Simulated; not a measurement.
**GaAs (F-43m): G0W0 levels on several kinds of atomic data**

Aim: G0W0 levels of GaAs (F-43m) at Γ with PAW set soft_1, hard PAW, norm-conserving and all-electron data.

Main program and level: unnamed code; G0W0 on PBE, plane waves, several kinds of atomic data.

Report form: the programs' logs are mostly left out.

## 1. Starting point

Symmetry: F-43m, No. 216, cubic system. The conventional cell has a = 5.654 Å, b = 5.654 Å, c = 5.654 Å, α = 90.00°, β = 90.00°, γ = 90.00°. Nearest to Ga lie 4 As at 2.45 Å. As has 4 Ga at 2.45 Å nearest. Farther neighbours are not listed.

The cell and positions come from the Crystallography Open Database and are kept as given unless a step says otherwise.

## 2. PAW set soft_1 data

Now the one-shot GW correction: screening in the RPA, then the self-energy of the levels asked for. This step takes PAW set soft_1 files.

This step: G0W0 on PBE, plane waves, PAW; PAW set soft_1.

Input file input.yaml:

```yaml
crystal:
  lattice:
    - [0.0, 2.82685, 2.82685]
    - [2.82685, 0.0, 2.82685]
    - [2.82685, 2.82685, 0.0]
  atoms:
    - { symbol: Ga, position: [0.0, 0.0, 0.0] }
    - { symbol: As, position: [0.25, 0.25, 0.25] }
kpoints:
  mp_grid: { grid: [4, 4, 4] }
hamiltonian:
  xc: pbe
  pseudopotentials: { kind: paw, paw: { folder: soft_1 } }
scf:
  occupations: { method: fixed }
gw:
  n_empty_bands: 188
  ecut_chi: 150.0
  qp_bands: [v6, c3]
  qp_kpoints: [[0, 0, 0]]
  screening: { model: contour_deformation }
```

Run with:

```console
$ dft run input.yaml --threads 3 --pin off --max-ram 92160MiB --backend cuda --events-out ev --progress --plain --runs-dir out --devices 1 --max-vram 13GiB
```

Run time: 7.2 s. Hardware: 1 × NVIDIA H100 80GB HBM3 (shared by 6 runs) with 3 threads of AMD EPYC 7R13 (Zen 3), shared host; peak memory 1.1 GiB; 9.4 s of CPU time.

This step gave:

* bands summed: 202
* RPA ε∞ on this mesh (eigenvalues): 140.5, 140.5, 140.5
* plane waves in the screening matrix: 169
* q-points in the mesh: 64
* least direct G0W0 gap on the computed points: 1.266 eV

## 3. Hard PAW data

This step: G0W0 on PBE, plane waves, PAW.

input.yaml, as its differences from that of step 2:

```diff
@@ -12,3 +12,3 @@
   xc: pbe
-  pseudopotentials: { kind: paw, paw: { folder: soft_1 } }
+  pseudopotentials: { kind: paw, source: dft }
 scf:
```

Wall time 11 s (1 × NVIDIA H100 80GB HBM3 (shared by 6 runs) with 3 threads); peak memory 1.2 GiB; 16 s of CPU time.

This step gave:

```
bands summed                                 : 206
RPA ε∞ on this mesh (eigenvalues)            : 139.1, 139.1, 139.1
plane waves in the screening matrix          : 169
q-points in the mesh                         : 64
least direct G0W0 gap on the computed points : 1.268 eV
```

## 4. Norm-conserving data

This step: G0W0 on PBE, plane waves, norm-conserving pseudopotentials.

input.yaml, as its differences from that of step 3:

```diff
@@ -12,3 +12,3 @@
   xc: pbe
-  pseudopotentials: { kind: paw, source: dft }
+  pseudopotentials: { kind: nc }
 scf:
```

Run time: 11 s. Hardware: 1 × NVIDIA H100 80GB HBM3 (shared by 6 runs) with 3 threads; peak memory 1.1 GiB.

This step gave:

- bands summed: 202
- RPA ε∞ on this mesh (eigenvalues): 143.6, 143.6, 143.6
- plane waves in the screening matrix: 169
- least direct G0W0 gap on the computed points: 1.288 eV

## 5. All-electron data

This step: G0W0 on PBE, plane waves, all-electron datasets made for the crystal.

input.yaml, as its differences from that of step 4:

```diff
@@ -12,3 +12,3 @@
   xc: pbe
-  pseudopotentials: { kind: nc }
+  pseudopotentials: { kind: all_electron }
 scf:
```

Wall time 16 s (1 × NVIDIA H100 80GB HBM3 (shared by 6 runs) with 3 threads); peak memory 2.1 GiB.

Numbers from this step:

| Item | Value |
| --- | --- |
| bands summed | 220 |
| RPA ε∞ on this mesh (eigenvalues) | 138.4, 138.4, 138.4 |
| plane waves in the screening matrix | 169 |
| least direct G0W0 gap on the computed points | 1.259 eV |

## 6. The levels at Γ

PBE levels at Γ, in eV from the top filled level at Γ, which need not be the valence top:

```
band  PAW set soft_1  hard PAW  norm-conserving  all-electron
  v6         -14.761   -14.756          -14.793       -14.756
  v5         -14.761   -14.756          -14.793       -14.756
  v4         -12.729   -12.730          -12.729       -12.729
  v3           0.000     0.000            0.000         0.000
  v2           0.000     0.000            0.000         0.000
  v1           0.000     0.000            0.000         0.000
  c1           0.507     0.509            0.503         0.510
  c2           3.706     3.707            3.709         3.707
  c3           3.706     3.707            3.709         3.707
```

G0W0 levels at Γ, in eV from the top filled level at Γ, which need not be the valence top:

```
band  PAW set soft_1  hard PAW  norm-conserving  all-electron
  v6         -16.655   -16.460          -16.707       -16.467
  v5         -16.655   -16.460          -16.707       -16.467
  v4         -12.619   -12.618          -12.596       -12.605
  v3           0.000     0.000            0.000         0.000
  v2           0.000     0.000            0.000         0.000
  v1           0.000     0.000            0.000         0.000
  c1           1.266     1.268            1.288         1.259
  c2           4.236     4.243            4.232         4.227
  c3           4.236     4.243            4.232         4.227
```

Times are wall times on 1 × NVIDIA H100 80GB HBM3 (shared by 6 runs) with 3 threads of AMD EPYC 7R13 (Zen 3), shared host, good to a factor of about two.

```
           data  cutoff (eV)  plane waves  electrons   time  host memory (GiB)
 PAW set soft_1          420          893       28.0  7.2 s                1.1
       hard PAW         1020         3383       36.0   11 s                1.2
norm-conserving         1143         3839       28.0   11 s                1.1
   all-electron         2700        14331       64.0   16 s                2.1
```

## 7. What came out

```json
{
 "PAW set soft_1": "direct gap at Γ 1.27 eV (start 0.51 eV)",
 "hard PAW": "direct gap at Γ 1.27 eV (start 0.51 eV)",
 "norm-conserving": "direct gap at Γ 1.29 eV (start 0.50 eV)",
 "all-electron": "direct gap at Γ 1.26 eV (start 0.51 eV)",
 "settings": "4×4×4 mesh, 188 empty bands, screening to 150 eV"
}
```

Against the all-electron run, the direct G0W0 gap at Γ differs by +0.01 eV (PAW set soft_1), +0.01 eV (hard PAW) and +0.03 eV (norm-conserving), and the starting gap by −0.003, −0.001 and −0.01 eV. The largest difference in any level is −0.24 eV, for v6 on norm-conserving data. All runs share mesh, empty bands and screening cutoff, which are modest; harder data converge more slowly in bands, so part of the differences is basis error. On this mesh the RPA ε∞ passes 90, more than nearly any semiconductor shows; a coarse mesh does this where one point with a narrow direct gap carries much weight. The screening is then too strong, and the G0W0 gap should not be taken as the material's. The many-body steps are scalar-relativistic: spin-orbit coupling is not in them.

[Paths, hosts, dates, memory and timing lines, banners, echoed tables and standing remarks are left out of the program output.]

[Logs are printed without paths, hosts, clocks, repeated set-up lines and the standing remarks that a program may print on its own settings, such as how far it seeks lower states.]

[Runs of the session that timed out or met a known fault of the program may be left out.]

[Cells called generated may have been cut or substituted from an entry of the Crystallography Open Database or the Materials Project.]

[Hosts, paths, dates, database ids (printed as entryN), source tags and the programs' standing remarks are cut or masked in the printed files.]
